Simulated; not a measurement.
# Ce (Fm-3m, 1 atom in the cell): phonon inputs changed

Which inputs matter for the phonons of Ce (Fm-3m, 1 atom in the cell), and which break the run?

Calculated with an electronic-structure code; DFT PBEsol, scalar-relativistic, plane waves, PAW.

This is a report of a sequence of runs, with most program output left out.

**1. Starting point**

Symmetry: Fm-3m, No. 225, cubic system. The conventional cell has a = 4.579 Å, b = 4.579 Å, c = 4.579 Å, α = 90.00°, β = 90.00°, γ = 90.00°. Nearest to Ce lie 12 Ce at 3.24 Å.

As a file:

```cif
data_structure
_symmetry_space_group_name_H-M 'P 1'
_symmetry_Int_Tables_number 1
_cell_length_a 3.2377
_cell_length_b 3.2377
_cell_length_c 3.2377
_cell_angle_alpha 60.000
_cell_angle_beta 60.000
_cell_angle_gamma 60.000
_cell_volume 24.00
loop_
_atom_site_label
_atom_site_type_symbol
_atom_site_fract_x
_atom_site_fract_y
_atom_site_fract_z
_atom_site_occupancy
Ce1 Ce 0.00000 0.00000 0.00000 1
```

**2. The dispersion**

The cell comes from relaxations at this level that are not shown. Stability and thermal properties need the whole zone. Linear response on a 4×4×4 q mesh gives force constants as far as a supercell of that size would.

input.yaml reads:

```yaml
crystal:
  lattice:
    - [0.0, 2.2893756458, 2.2893756458]
    - [2.2893756458, 0.0, 2.2893756458]
    - [2.2893756458, 2.2893756458, 0.0]
  atoms:
    - { symbol: Ce, position: [0.0, 0.0, 0.0] }
kpoints:
  mp_grid: { grid: [16, 16, 16] }
hamiltonian:
  xc: pbesol
scf:
  occupations: { method: methfessel_paxton, width: 0.2 }
output:
  eigenvalues: true
phonons:
  method: dfpt
  qmesh: [4, 4, 4]
  temperatures: { t_max: 1000, t_step: 50 }
  qpath:
    path:
      - [[0.0, 0.0, 0.0], [0.5, 0.0, 0.5], [0.625, 0.25, 0.625]]
      - [[0.375, 0.375, 0.75], [0.0, 0.0, 0.0], [0.5, 0.5, 0.5], [0.5, 0.25, 0.75], [0.5, 0.0, 0.5]]
    npoints: 10
```

Launch:

```sh
> dft run input.yaml --threads 4 --pin off --max-ram 14336MiB --backend cpu --events-out ev --progress --plain --runs-dir out
```

Wall time 3.5 min (4 threads of Arm Neoverse V2, shared host); peak memory 3.8 GiB.

This run has no spin polarisation, although Ce can carry a moment.

Numbers from this step:

```
volume per atom                                         : 24.00 Å³
gap on the k-mesh                                       : 0 eV
sum-rule residual before enforcement                    : 4.05e-6 eV/Å²
lowest frequency on the path                            : 0 cm⁻¹
highest frequency on the path or at a solved wavevector : 136.6 cm⁻¹
mean frequency                                          : 91.1 cm⁻¹
Debye temperature (second moment)                       : 177 K
logarithmic mean frequency                              : 86.2 cm⁻¹
lowest mode on the q mesh (acoustic modes at Γ apart)   : 39.97 cm⁻¹
zero-point energy per atom                              : 16.94 meV
heat capacity at 300 K                                  : 24.51 J/(mol atoms K)
vibrational entropy at 300 K                            : 47.19 J/(mol atoms K)
```

Frequencies (cm⁻¹) solved at each irreducible wavevector; negative means imaginary. Frequencies by wavevector, by row:

| q in reciprocal lattice units | star | mode 1 | mode 2 | mode 3 |
| --- | --- | --- | --- | --- |
| 0 0 0 | 1 | 0 | 0 | 0 |
| 0 0 0.25 | 8 | 44.8 | 44.8 | 102 |
| 0 0 -0.5 | 4 | 40 | 40 | 128.2 |
| 0 0.25 0.25 | 6 | 68 | 68 | 97.8 |
| 0 0.25 -0.5 | 24 | 66.9 | 102.9 | 131 |
| 0 0.25 -0.25 | 12 | 66.6 | 103.6 | 124.4 |
| 0 -0.5 -0.5 | 3 | 64.8 | 64.8 | 125.9 |
| 0.25 -0.5 -0.25 | 6 | 108.6 | 114.7 | 114.7 |

Symmetry leaves 8 wavevectors to solve. The lowest mode among them, the acoustic zeros apart, lies at q = (0, 0, -0.5) and is real, 40.0 cm⁻¹.

**3. Test: a path without a q mesh**

The change under test: a path without a q mesh. Against the base run the input also has a cap on SCF iterations.

input.yaml, the sections that differ from step 2:

```yaml
scf:
  occupations: { method: methfessel_paxton, width: 0.2 }
  max_iter: 90
phonons:
  method: dfpt
  qpath: { path: [[0, 0, 0], [0.5, 0, 0]], npoints: 10 }
# crystal, kpoints, hamiltonian, output: as in step 2
```

Run time: 0.02 s. Hardware: 4 threads; peak memory 0.031 GiB.

The input was rejected at the start.

The program's message: “Error: invalid value for `phonons.qpath`: set with method: dfpt but no qmesh — the dispersion is interpolated from the force constants that qmesh's solves give; without qmesh the run has at most the z …”

The fault put into the input: a path without a q mesh.

**4. Test: Fermi-Dirac smearing 0.25 eV**

The change under test: Fermi-Dirac smearing 0.25 eV. Smearing changes how the states near the Fermi level or the gap screen a displacement. Against the base run the input also has a 2×2×2 q mesh.

input.yaml, the sections that differ from step 3:

```yaml
scf:
  occupations: { method: fermi_dirac, width: 0.25 }
phonons:
  method: dfpt
  qmesh: [2, 2, 2]
  temperatures: { t_max: 1000, t_step: 50 }
  qpath:
    path:
      - [[0.0, 0.0, 0.0], [0.5, 0.0, 0.5], [0.625, 0.25, 0.625]]
      - [[0.375, 0.375, 0.75], [0.0, 0.0, 0.0], [0.5, 0.5, 0.5], [0.5, 0.25, 0.75], [0.5, 0.0, 0.5]]
    npoints: 10
# crystal, kpoints, hamiltonian, output: as in step 3
```

Run time: 33 s. Hardware: 4 threads; peak memory 1.3 GiB; 2.1 min of CPU time.

This step gave:

```yaml
sum_rule_residual_before_enforcement: 0.001411 eV/Å²
lowest_frequency_on_the_path: -20.94 cm⁻¹
highest_frequency_on_the_path_or_at_a_solved_wavevector: 121.3 cm⁻¹
lowest_mode_on_the_q_mesh_acoustic_modes_at_gamma_apart: -9.7 cm⁻¹
```

Frequencies (cm⁻¹) solved at each irreducible wavevector; negative means imaginary. Frequencies by wavevector, by row:

| q in reciprocal lattice units | star | mode 1 | mode 2 | mode 3 |
| --- | --- | --- | --- | --- |
| 0 0 0 | 1 | 0 | 0 | 0 |
| 0 0 -0.5 | 4 | -9.7 | -9.7 | 121.3 |
| 0 -0.5 -0.5 | 3 | 40.6 | 40.6 | 117.4 |

With Fermi-Dirac smearing 0.25 eV the modes at the wavevectors that both meshes hold move by up to 49.7 cm⁻¹.

**5. Test: response accuracy high**

The change under test: response accuracy high. The key sets when the response loops end. Against the base run the input also has a 2×2×2 q mesh.

input.yaml, as its differences from that of step 4:

```diff
@@ -12,3 +12,3 @@
 scf:
-  occupations: { method: fermi_dirac, width: 0.25 }
+  occupations: { method: methfessel_paxton, width: 0.2 }
 output:
@@ -24 +24,2 @@
     npoints: 10
+  response_accuracy: high
```

The job ended after 35 s (4 threads; peak memory 1.3 GiB; 2.2 min of CPU time).

This step gave:

```yaml
sum_rule_residual_before_enforcement: 2.27e-5 eV/Å²
lowest_frequency_on_the_path: 0 cm⁻¹
highest_frequency_on_the_path_or_at_a_solved_wavevector: 128.2 cm⁻¹
mean_frequency: 73.6 cm⁻¹
lowest_mode_on_the_q_mesh_acoustic_modes_at_gamma_apart: 39.97 cm⁻¹
```

Frequencies (cm⁻¹) solved at each irreducible wavevector; negative means imaginary. Frequencies by wavevector, by row:

| q in reciprocal lattice units | star | mode 1 | mode 2 | mode 3 |
| --- | --- | --- | --- | --- |
| 0 0 0 | 1 | 0 | 0 | 0 |
| 0 0 -0.5 | 4 | 40 | 40 | 128.2 |
| 0 -0.5 -0.5 | 3 | 64.8 | 64.8 | 125.9 |

With response accuracy high the modes at the wavevectors that both meshes hold move by less than 0.1 cm⁻¹.

**6. What came out**

```yaml
highest_frequency_base_4x4x4: 137 cm⁻¹
highest_frequency_fermi_dirac_smearing_0p25_ev_2x2x2: 121 cm⁻¹
highest_frequency_response_accuracy_high_2x2x2: 128 cm⁻¹
```

In words: Of the tests that ran, the largest move (49.7 cm⁻¹) comes with Fermi-Dirac smearing 0.25 eV. With a path without a q mesh the run was refused at the start: a path without a q mesh. With Fermi-Dirac smearing 0.25 eV the modes at the wavevectors that both meshes hold move by up to 49.7 cm⁻¹. With response accuracy high the modes at the wavevectors that both meshes hold move by less than 0.1 cm⁻¹. With no gap, or one that is small against the smearing, the frequencies hang on the k mesh and the smearing, most of all near Kohn anomalies. The phonon runs are without spin polarisation, although Ce often carries a moment. The 4f shell is treated without a U, so valence and screening may be off. Spin-orbit coupling is left out, which can matter for the heavy elements here. These are harmonic frequencies at zero temperature: anharmonic shifts, linewidths and thermal expansion are left out.

[Logs are printed without paths, hosts, clocks, repeated set-up lines and the standing remarks that a program may print on its own settings, such as how far it seeks lower states.]

[Hosts, paths, dates, database ids (printed as entryN), source tags and the programs' standing remarks are cut or masked in the printed files.]
